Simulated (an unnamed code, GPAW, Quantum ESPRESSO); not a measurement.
# Bilayer ZnCl2: surface electronic structure

Wanted: the bands by layer, the work function or ionisation potential, and valence spectra of bilayer ZnCl2.

Main program and level: unnamed code, Quantum ESPRESSO 7.5 and GPAW 26.7.0; DFT, LDA, plane-wave PAW, default files, scalar-relativistic, in the first sound run; inputs show where later runs differ.

The database entry behind the starting cell has ideal inner coordinates that were not refined, so it need not match the best structure at ambient conditions.

### Step 1. Set-up

Symmetry: P4_2/nmc, No. 137, tetragonal system. The conventional cell has a = 3.700 Å, b = 3.700 Å, c = 10.670 Å, α = 90.00°, β = 90.00°, γ = 90.00°. Nearest to Zn lie 4 Cl at 2.28 Å. Nearest to Cl lie 2 Zn at 2.28 Å. Farther neighbours and most contacts between anions are not listed.

### Step 2. The crystal that the slab is cut from

The crystal itself, as given and without relaxation, is the reference for what the surface changes.

Input file input.yaml:

```yaml
crystal:
  lattice:
    - [3.7, 0.0, 0.0]
    - [0.0, 3.7, 0.0]
    - [0.0, 0.0, 10.67]
  atoms:
    - { symbol: Zn, position: [0.5, 0.5, 0.5] }
    - { symbol: Zn, position: [0.0, 0.0, 0.0] }
    - { symbol: Cl, position: [0.5, 0.0, 0.875] }
    - { symbol: Cl, position: [0.5, 0.0, 0.375] }
    - { symbol: Cl, position: [0.0, 0.5, 0.625] }
    - { symbol: Cl, position: [0.0, 0.5, 0.125] }
kpoints:
  mp_grid: { grid: [8, 8, 4] }
scf:
  occupations: { method: fermi_dirac, width: 0.02 }
  n_extra_bands: 12
hamiltonian:
  xc: lda
  pseudopotentials: { kind: paw }
output:
  forces: true
  stress: true
  efg: { contact_densities: true }
  dos:
    projected: true
    de: 0.05
    e_range: [-30, 12]
    nscf_kmesh: { grid: [10, 10, 4] }
```

Started as:

```console
$ dft run input.yaml --threads 4 --pin off --max-ram 12288MiB --backend cpu --events-out ev --progress --plain --runs-dir out
```

Numbers of over 12 decimals in the logs are rounded to 6 here.

The log of the run:

```text
scf.n_extra_bands = 12 over 26 filled bands (N_el = 52.0): the run solves 38 bands
Engine: dft, x86_64-unknown-linux-gnu
Pseudopotentials: kind: paw
Pseudopotential: Zn, paw, valence charge 12, recommended cutoff 420 eV (normal), Zn.paw
Pseudopotential: Cl, paw, valence charge 7, recommended cutoff 420 eV (normal), Cl.paw
Functional definition: SPW92
  exchange = slater_x
  correlation = pw_c
Crystal: 6 atoms, lattice volume = 146.072 Å³
Basis set: ecut = 420 eV, 2859 PW (Γ)
Bands: 38, of which v1, the nominal top of the filled ones, is band 26 counted from 1 (25 counted from 0)
Symmetry: 16 space group operations
Space group: P42/nmc (ITA 137), of the structure as read, at distance tolerance 5.3e-5 Å
k-points: 45 of 256
Non-local potential: Zn, projectors of the file, l = 0: 2, l = 1: 2, l = 2: 3, l = 3: 1
Non-local potential: Cl, projectors of the file, l = 0: 2, l = 1: 2, l = 2: 2
PAW form: soft (Blöchl's): semilocal exchange-correlation on the pseudo side does not see the compensation charge
PAW frozen core: Zn, regenerated for the run's functional, and the local potential with it (the file was generated under x = pbe(κ = 0.804, μ = 0.219515), c = pbe(β = 0.066725))
PAW frozen core: Cl, regenerated for the run's functional, and the local potential with it (the file was generated under x = pbe(κ = 0.804, μ = 0.219515), c = pbe(β = 0.066725))
PAW one-centre angular grid: Zn, 590 points (default); XC on 64 Gauss nodes
PAW one-centre angular grid: Cl, 110 points (default); XC on 64 Gauss nodes
Initial density: superposition of atomic densities (neutral atoms: chi_scale 0, normalization atom), corrected by the library's trained network
Initial wavefunctions: pseudopotential atomic-orbital guess
Functional: x = slater, c = lda
SCF iter   1: F=—  HF=-10675.320638 eV  |F-HF|=—  |Δ(HF+E_count)|=         —  Δρ=7.08e-3  dr2=6.78e-2  ethr=1.77e-3  ⟨swp⟩=6.8  Hψ=8221  notcnv=0  defer=18
preconditioner: auto → Resta (q_TF=auto, 2.297 Å⁻¹)  ε∞=3.8  [insulator: Δε(μ)=3.418 eV  Ē_g=13.241 eV  σ=0.020 eV  W_gap=1.00  n_scr=26 (ndim 8)  ℏωp=22.2 eV  f_vac=0.078  D(μ)=0.00/eV (n_scr^D=0)  ε∞_Penn≈3.8]
SCF iter   2: F=—  HF=-10675.301487 eV  |F-HF|=—  |Δ(HF+E_count)|=   1.92e-2  Δρ=3.21e-3  dr2=1.41e-2  ethr=1.30e-4  ⟨swp⟩=3.0  Hψ=3380  notcnv=0  defer=276
SCF iter   3: F=—  HF=-10675.298609 eV  |F-HF|=—  |Δ(HF+E_count)|=   2.88e-3  Δρ=1.77e-3  dr2=2.71e-3  ethr=2.72e-5  ⟨swp⟩=2.0  Hψ=2686  notcnv=0  defer=276
SCF iter   4: F=—  HF=-10675.297356 eV  |F-HF|=—  |Δ(HF+E_count)|=   1.25e-3  Δρ=4.57e-4  dr2=2.39e-4  ethr=5.21e-6  ⟨swp⟩=2.0  Hψ=2688  notcnv=0  defer=276
SCF iter   5: F=—  HF=-10675.297347 eV  |F-HF|=—  |Δ(HF+E_count)|=   9.32e-6  Δρ=9.49e-5  dr2=1.95e-5  ethr=4.59e-7  ⟨swp⟩=2.6  Hψ=2664  notcnv=0  defer=276
SCF iter   6: F=—  HF=-10675.297354 eV  |F-HF|=—  |Δ(HF+E_count)|=   7.60e-6  Δρ=3.84e-5  dr2=2.33e-6  ethr=3.76e-8  ⟨swp⟩=2.0  Hψ=1920  notcnv=0  defer=276
SCF iter   7: F=-10675.297355 eV  HF=-10675.297355 eV  |F-HF|=6.33e-9  |Δ(HF+E_count)|=   6.49e-7  Δρ=6.75e-6  dr2=9.77e-8  ethr=1.92e-10  ⟨swp⟩=8.2  Hψ=9137  notcnv=0
SCF 1 converged in 7 iterations: F = -10675.297355 eV  dr2 = 9.77e-8
  greatest PAW one-centre occupation: 0.986 electrons in one spin orbital (limit 2), on the Zn atom at site 1 (counted from 0), in its partial waves of l = 2
NSCF: frozen V_eff on 63 k-points
SCF converged after 7 iterations
Free energy (F): -10675.297355 eV
Harris-Foulkes:  -10675.297355 eV  (|F-HF|=6.33e-9)
Internal energy: -10675.297355 eV  (E = F + TS)
E sigma→0 (E₀):  -10675.297355 eV
Fermi energy:    3.366940 eV
--- Per-component energies (eV) ---
  E_band       = -168.478542
  E_kinetic    = 903.365898
  E_local      = -5546.987854  (includes V_loc(G=0)·N_el)
  E_nonlocal   = 1360.988562
  E_hartree    = 2250.057045
  E_xc         = -690.252442
  E_vxc        = -587.261871  (∫ρ·V_xc dr)
  E_paw        = -6019.221994  (= ΣΔE_a)
  E_vpaw       = -798.700312  (= ΣTr[D̂ρ^β])
  E_aug_tail   = -0.000339  (compensation charges beyond the density's cutoff)
  E_ewald      = -2937.122482
  E_core_change = 3.876250  (= ΣΔE_core)
  E_smearing   = -0.000000  (= −TS)
  E_closure    = -0.000000  (closes the sum)
  Σ components = -10675.297355   (vs F -10675.297355, Δ=0.00e0)
--- Forces (eV/Å), atoms counted from 1 ---
  atom   1  Zn     0.00000000     0.00000000    -0.00000000
  atom   2  Zn    -0.00000000     0.00000000     0.00000000
  atom   3  Cl     0.00000000     0.00000000     0.24705615
  atom   4  Cl     0.00000000     0.00000000     0.24705615
  atom   5  Cl    -0.00000000     0.00000000    -0.24705615
  atom   6  Cl     0.00000000     0.00000000    -0.24705615
  max |Σ_I F_I| component: 2.78e-17 eV/Å
--- Stress (GPa, compression-positive) ---
       -2.975714       0.000000      -0.000000
        0.000000      -2.975714       0.000000
       -0.000000       0.000000      -2.362496
  P = ⅓ Tr σ = -2.7713 GPa (-27.713 kbar)
--- PAW observables at the nuclei: V_zz in 10²¹ V/m², potentials from the cell's mean, atoms counted from 1 ---
  atom   1  Zn V_zz =    +0.987569   η = 0.0000   by run symmetry: allowed
            electrostatic potential = -3938.119359 V   contact ρ = 165733.288752 e/Å³
  atom   2  Zn V_zz =    +0.987569   η = 0.0000   by run symmetry: allowed
            electrostatic potential = -3938.119359 V   contact ρ = 165733.288752 e/Å³
  atom   3  Cl V_zz =   -13.594480   η = 0.8181   by run symmetry: allowed
            electrostatic potential = -1773.042071 V   contact ρ = 23906.195695 e/Å³
  atom   4  Cl V_zz =   -13.594480   η = 0.8181   by run symmetry: allowed
            electrostatic potential = -1773.042071 V   contact ρ = 23906.195695 e/Å³
  atom   5  Cl V_zz =   -13.594480   η = 0.8181   by run symmetry: allowed
            electrostatic potential = -1773.042071 V   contact ρ = 23906.195695 e/Å³
  atom   6  Cl V_zz =   -13.594480   η = 0.8181   by run symmetry: allowed
            electrostatic potential = -1773.042071 V   contact ρ = 23906.195695 e/Å³
--- Band table (eV; the first three rows and the last of 45) ---
  k-point 0: bands = [... 22 lower, 1.2745, 1.4679, 1.5913, 1.5913, 5.1026, 6.4145, 7.0658, 7.5086, ... 8 higher]
  k-point 1: bands = [... 22 lower, 1.3158, 1.3158, 1.5613, 1.5613, 5.2979, 6.2155, 7.1305, 7.4455, ... 8 higher]
  k-point 2: bands = [... 22 lower, 1.3708, 1.3708, 1.5170, 1.5170, 5.7548, 5.7548, 7.2885, 7.2885, ... 8 higher]
  k-point 44: bands = [... 22 lower, 0.0984, 0.0984, 0.4451, 0.4451, 7.7439, 7.7439, 8.1454, 8.1454, ... 8 higher]
```

Elapsed: 9.4 s, on 4 threads of Intel Xeon 6975P-C (Granite Rapids), shared host; peak memory 0.72 GiB; 15 s of CPU time.

Reading the cycles: dr2 is the Hartree energy of the density residual (eV), the measure of convergence; HF is the Harris–Foulkes estimate of the energy, which meets the free energy F at convergence.

Numbers from this step:

- free energy: -10675.2974 eV
- Fermi energy: 3.367 eV
- symmetry operations: 16
- pressure: -2.771 GPa
- gap on the k-mesh: 3.511 eV
- zero of energy: valence-band maximum
- share of occupied states in no projected shell: 0.0078 of the occupied states in the window

Recipe: projected DOS times atomic cross section and asymmetry factor (unpolarised light, 90° from the beam), occupied states only, Fermi edge at 77 K, a Lorentzian width of 0.2 eV growing by 0.03 eV per eV of binding energy, and a resolution of 0.1 eV. Curves are cut 10 eV under the photon energy, above any shell that the free atom's threshold puts out of reach, or at the lower edge of the window: 11.2 eV at 21.2 eV, 15.5 eV at 60 eV, 15.5 eV at 100 eV, 15.5 eV at 1486.7 eV and 15.5 eV at 8047.8 eV. Matrix elements of the solid and inelastic losses aren't modelled, nor non-dipole terms, which matter above 3 keV.

How the area divides among the shells (%):

| shell | 21.2 eV | 60 eV | 100 eV | 1486.7 eV | 8047.8 eV |
| --- | --- | --- | --- | --- | --- |
| Zn 4s | 0.0 | 0.3 | 0.2 | 1.5 | 6.9 |
| Zn 3d | 8.2 | 73.0 | 74.4 | 51.0 | 10.4 |
| Cl 3s | 0.0 | 8.7 | 6.4 | 26.9 | 72.2 |
| Cl 3p | 91.7 | 18.0 | 19.0 | 20.5 | 10.4 |

Cross sections used, in Mb an electron:

| shell | 21.2 eV | 60 eV | 100 eV | 1486.7 eV | 8047.8 eV |
| --- | --- | --- | --- | --- | --- |
| Zn 4s | 0.018 | 0.040 | 0.026 | 4.0e-4 | 1.1e-5 |
| Zn 3d | 0.39 | 0.93 | 0.78 | 0.0011 | 1.5e-6 |
| Cl 3s | - | 0.20 | 0.13 | 0.0012 | 2.0e-5 |
| Cl 3p | 2.7 | 0.18 | 0.15 | 3.8e-4 | 1.4e-6 |

### Step 3. Relaxing the atoms

System of this step: ZnCl2. The cell holds 6 atoms: 4 Cl and 2 Zn. Cell: a = 3.700 Å, b = 3.700 Å, c = 23.003 Å, α = 90.0°, β = 90.0°, γ = 90.0°. It derives from ZnCl2. How the cell was made: sheets cut from a layered crystal; 2 sheets. Regions: L1, 1 atom (1 Cl); L2, 1 atom (1 Zn); L3, 1 atom (1 Cl); rest, 3 atoms (2 Cl and 1 Zn). Vacuum lies along c.

The cut or typed positions aren't at rest, and spectra shift with geometry, so the relaxation comes first. A dispersion term is on, which sets the spacing of the sheets. Its parameters are those fitted for PBE, a rough choice beside LDA, which binds strongly by itself.

Input file input.yaml:

```yaml
crystal:
  lattice:
    - [3.7, 0.0, 0.0]
    - [0.0, 3.7, 0.0]
    - [0.0, 0.0, 23.0025]
  atoms:
    - { symbol: Cl, position: [0.0, 0.5, 0.673948484] }
    - { symbol: Zn, position: [0.0, 0.0, 0.615965656] }
    - { symbol: Cl, position: [0.5, 0.0, 0.557982828] }
    - { symbol: Cl, position: [0.0, 0.5, 0.442017172] }
    - { symbol: Zn, position: [0.5, 0.5, 0.384034344] }
    - { symbol: Cl, position: [0.5, 0.0, 0.326051516] }
kpoints:
  mp_grid: { grid: [6, 6, 1] }
scf:
  occupations: { method: fermi_dirac, width: 0.02 }
  n_extra_bands: 8
hamiltonian:
  xc: lda
  pseudopotentials: { kind: paw }
  dispersion: d3bj
output:
  forces: true
  write_potential: true
  volumetric_format: []
relax:
  f_tol: 0.03
  max_steps: 45
  cell: { fix: [c, alpha, beta] }
```

The log of the run:

```text
Warning: the engine holds no damping parameters fitted to this dispersion correction and functional, so the run takes those fitted to pbe (hamiltonian.dispersion, under Limitations)
[...]
Crystal: 6 atoms, lattice volume = 314.904 Å³
Basis set: ecut = 420 eV, 6141 PW (Γ)
Bands: 34, of which v1, the nominal top of the filled ones, is band 26 counted from 1 (25 counted from 0)
Symmetry: 8 space group operations
[...]
k-points: 16 of 36
[...]
SCF iter   1: F=—  HF=-10676.222710 eV  |F-HF|=—  |Δ(HF+E_count)|=         —  Δρ=4.80e-3  dr2=6.66e-2  ethr=1.77e-3  ⟨swp⟩=9.9  Hψ=3110  notcnv=0
[...]
SCF iter   8: F=-10676.200706 eV  HF=-10676.200706 eV  |F-HF|=7.28e-9  |Δ(HF+E_count)|=   7.61e-9  Δρ=1.27e-6  dr2=1.07e-8  ethr=1.92e-10  ⟨swp⟩=9.1  Hψ=3586  notcnv=0
SCF 1 converged in 8 iterations: F = -10676.200706 eV  dr2 = 1.07e-8
[...]
relax step   1: F+E_penalty+E_count = -10676.20070550 eV  Δ(F+E_penalty+E_count) = +0.000e0 eV  max|allowed force component| = 3.746e-1 eV/Å  Δτ_max = 0.0000 Å  P = -1.815 GPa  Ω = 314.904 Å³  fix = [c, alpha, beta]  reactions: c -1.378 GPa  (8 SCF iters, dr2 threshold 1.00e-7 eV, accepted)
Crystal: 6 atoms, lattice volume = 298.476 Å³
Basis set: ecut = 420 eV, 5793 PW (Γ)
[...]
iter 1 solved again at ethr=1.70e-4 eV; its pass at ethr=3.10e-3 eV (dr2=8.86e-2 eV) is discarded
[...]
SCF iter   7: F=-10676.393731 eV  HF=-10676.393731 eV  |F-HF|=3.81e-8  |Δ(HF+E_count)|=   8.99e-7  Δρ=6.64e-6  dr2=1.17e-7  ethr=1.15e-9  ⟨swp⟩=9.2  Hψ=3871  notcnv=0
SCF 2 converged in 7 iterations: F = -10676.393731 eV  dr2 = 1.17e-7
relax step   2: F+E_penalty+E_count = -10676.39373139 eV  Δ(F+E_penalty+E_count) = -1.930e-1 eV  max|allowed force component| = 2.263e-1 eV/Å  Δτ_max = 0.1921 Å  P = -1.025 GPa  Ω = 298.476 Å³  energy of the carried Pulay correction = +1.332e-3 eV  fix = [c, alpha, beta]  reactions: c -0.854 GPa  (7 SCF iters, dr2 threshold 6.00e-7 eV, accepted)
Crystal: 6 atoms, lattice volume = 281.822 Å³
Basis set: ecut = 420 eV, 5485 PW (Γ)
[...]
SCF iter   7: F=-10676.432947 eV  HF=-10676.432947 eV  |F-HF|=6.13e-9  |Δ(HF+E_count)|=   1.59e-7  Δρ=2.38e-6  dr2=1.25e-8  ethr=1.15e-9  ⟨swp⟩=9.9  Hψ=4009  notcnv=0
SCF 3 converged in 7 iterations: F = -10676.432947 eV  dr2 = 1.25e-8
relax step   3: F+E_penalty+E_count = -10676.43294691 eV  Δ(F+E_penalty+E_count) = -3.922e-2 eV  max|allowed force component| = 1.617e-1 eV/Å  Δτ_max = 0.0551 Å  P = +0.557 GPa  Ω = 281.822 Å³  energy of the carried Pulay correction = +2.757e-3 eV  fix = [c, alpha, beta]  reactions: c +0.609 GPa  (7 SCF iters, dr2 threshold 6.00e-7 eV, accepted)
[...]
relax step   4: F+E_penalty+E_count = -10676.44243709 eV  Δ(F+E_penalty+E_count) = -9.490e-3 eV  max|allowed force component| = 1.169e-2 eV/Å  Δτ_max = 0.0318 Å  P = +0.013 GPa  Ω = 284.917 Å³  energy of the carried Pulay correction = +2.486e-3 eV  fix = [c, alpha, beta]  reactions: c +0.021 GPa  (5 SCF iters, dr2 threshold 6.00e-7 eV, accepted)
[...]
SCF iter   7: F=-10676.440274 eV  HF=-10676.440274 eV  |F-HF|=3.27e-11  |Δ(HF+E_count)|=  1.82e-11  Δρ=7.50e-8  dr2=1.14e-11  ethr=1.00e-12  ⟨swp⟩=7.1  Hψ=2802  notcnv=0
SCF 5 converged in 7 iterations: F = -10676.440274 eV  dr2 = 1.14e-11
relax step   5: F+E_penalty+E_count = -10676.44027432 eV  Δ(F+E_penalty+E_count) = +2.163e-3 eV  max|allowed force component| = 1.140e-2 eV/Å  Δτ_max = 0.0000 Å  P = +0.011 GPa  Ω = 284.917 Å³  fix = [c, alpha, beta]  reactions: c +0.021 GPa  stress off target by 1.37e-2 GPa on what of the cell is left free  SCF on the basis re-selected at this cell (its energy is not comparable with the rows above)  (7 SCF iters)
basis re-selected at this cell: Δ(F+E_penalty+E_count) = +2.163e-3 eV, ΔP = -0.002 GPa vs the last step (what re-selecting the basis moved, of the pressure what is left beyond the Pulay correction that the steps carried, after the strain that the cell walked since its last selection, with what the two solves' SCF thresholds leave and, on support functions, any second-order correction that the steps lacked; it is no measure of the basis error at this ecutwfc). The dense FFT grid was sized anew with the basis: this SCF ran on 24×24×160 points, the steps before it on 25×25×160, so part of this shift can come from that change (see relax.cell in the input reference). [rest of the remark cut]
WARN: The output density's exchange-correlation potential varies sharply where the density is thin. Do not read a vacuum level from v_tot or v_xc, or from such a field of the output density. On a cell that repeats whose density bears no net charge and no dipole along the vacuum's axis use v_es (v_loc + v_h of the components); under efield.dipole_correction with no amplitude use v_es + v_field, which holds any externa [...]
SCF converged after 7 iterations
Free energy (F): -10676.440274 eV
[...]
Internal energy: -10676.440274 eV  (E = F + TS)
E sigma→0 (E₀):  -10676.440274 eV
Fermi energy:    -0.768473 eV
[...]
--- Forces (eV/Å), atoms counted from 1 ---
  atom   1  Cl     0.00000000    -0.00000000    -0.00197193
  atom   2  Zn     0.00000000     0.00000000     0.01139879
  atom   3  Cl     0.00000000     0.00000000     0.00124966
  atom   4  Cl     0.00000000    -0.00000000    -0.00124966
  atom   5  Zn     0.00000000    -0.00000000    -0.01139879
  atom   6  Cl     0.00000000     0.00000000     0.00197193
  max |Σ_I F_I| component: 1.73e-18 eV/Å
--- Stress (GPa, compression-positive) ---
        0.013652       0.000000      -0.000000
        0.000000      -0.001367       0.000000
       -0.000000       0.000000       0.020696
  P = ⅓ Tr σ = 0.0110 GPa (0.110 kbar)
--- Band table (eV; the first three rows and the last of 16) ---
  k-point 0: bands = [... 22 lower, -3.2014, -3.0803, -2.8754, -2.7562, 1.2091, 2.0096, 2.7423, 3.1546, ... 4 higher]
  k-point 1: bands = [... 22 lower, -3.2766, -3.1512, -3.0482, -2.8954, 1.7923, 2.4450, 3.4212, 3.9065, ... 4 higher]
  k-point 2: bands = [... 22 lower, -3.5788, -3.4001, -2.9971, -2.9556, 2.3729, 2.6975, 4.3981, 4.5299, ... 4 higher]
  k-point 15: bands = [... 22 lower, -4.6275, -4.6275, -4.3322, -4.3322, 3.0820, 3.0820, 3.3543, 3.3543, ... 4 higher]
--- Relaxed structure (4 steps of the walk, 4 accepted, 1 SCFs on fresh bases) ---
  F+E_penalty+E_count = -10676.44027432 eV   max|allowed force component| = 1.140e-2 eV/Å   (the final SCF, on the basis selected at the relaxed cell)
  cell:  # Å, volume = 284.9173 Å³
    - [3.534808, 0, 0]
    - [0, 3.504112, 0]
    - [0, 0, 23.0025]
  atoms:
    - { symbol: Cl, position: [0, 0.500000, 0.667257] }
    - { symbol: Zn, position: [0, 0, 0.607311] }
    - { symbol: Cl, position: [0.5, 0, 0.548536] }
    - { symbol: Cl, position: [0, 0.500000, 0.451464] }
    - { symbol: Zn, position: [0.5, 0.500000, 0.392689] }
    - { symbol: Cl, position: [0.5, 0, 0.332743] }
```

Elapsed: 8.2 s, on 4 threads; peak memory 0.81 GiB; 30 s of CPU time.

Relaxation path:

| step | energy less that of the first step (eV) | largest force component (eV/Å) | pressure (GPa) | volume (Å³) |
| --- | --- | --- | --- | --- |
| 1 | 0.0000 | 0.3746 | -1.82 | 314.90 |
| 2 | -0.1930 | 0.2263 | -1.03 | 298.48 |
| 3 | -0.2322 | 0.1617 | 0.56 | 281.82 |
| 4 | -0.2417 | 0.0117 | 0.01 | 284.92 |
| 5* | -0.2396 | 0.0114 | 0.01 | 284.92 |

Relaxation steps marked * repeat the geometry before them on a plane-wave basis chosen anew for their cell, so energy and pressure can jump there.

The run keeps the 8 symmetry operations that it works with, so distortions that break them were not tested.

| cell as run | before | after | change |
| --- | --- | --- | --- |
| a (Å) | 3.700 | 3.535 | -4.5 % |
| b (Å) | 3.700 | 3.504 | -5.3 % |

The atoms that moved most (Å, along periodic axes as changes of fractional coordinates times the final cell, across vacuum about the mean position):

| atom | dx | dy | dz | length |
| --- | --- | --- | --- | --- |
| Cl3 | 0.000 | 0.000 | -0.217 | 0.217 |
| Cl4 | 0.000 | 0.000 | 0.217 | 0.217 |
| Zn5 | 0.000 | 0.000 | 0.199 | 0.199 |
| Zn2 | 0.000 | 0.000 | -0.199 | 0.199 |
| Cl6 | 0.000 | 0.000 | 0.154 | 0.154 |
| Cl1 | 0.000 | 0.000 | -0.154 | 0.154 |

Final coordinates:

```xyz
6
Lattice="3.5348 0.0000 0.0000 0.0000 3.5041 0.0000 0.0000 0.0000 23.0025" Properties=species:S:1:pos:R:3
Cl    0.0000    1.7521   15.3486
Zn    0.0000    0.0000   13.9697
Cl    1.7674    0.0000   12.6177
Cl    0.0000    1.7521   10.3848
Zn    1.7674    1.7521    9.0328
Cl    1.7674    0.0000    7.6539
```

This step gave:

- free energy: -10676.4403 eV
- Fermi energy: -0.7685 eV
- symmetry operations: 8
- pressure: 0.01099 GPa
- gap on the k-mesh: 3.965 eV
- ionisation potential, upper face: 7.569 eV
- upper vacuum level less the lowest empty level (Kohn–Sham affinity): 3.604 eV
- ionisation potential, lower face: 7.569 eV

The relaxation ends with a largest force component of 0.011 eV/Å.

[end of part 1 of 8]

[Logs are printed without paths, hosts, clocks, repeated set-up lines and the standing remarks that a program may print on its own settings, such as how far it seeks lower states.]

[Hosts, paths, dates, database ids (printed as entryN), source tags and the programs' standing remarks are cut or masked in the printed files.]

[Maps of the electrostatic potential energy from the unnamed code leave out the sawtooth potential of an applied field or a dipole correction, so their vacuum need not be flat; work functions include it.]
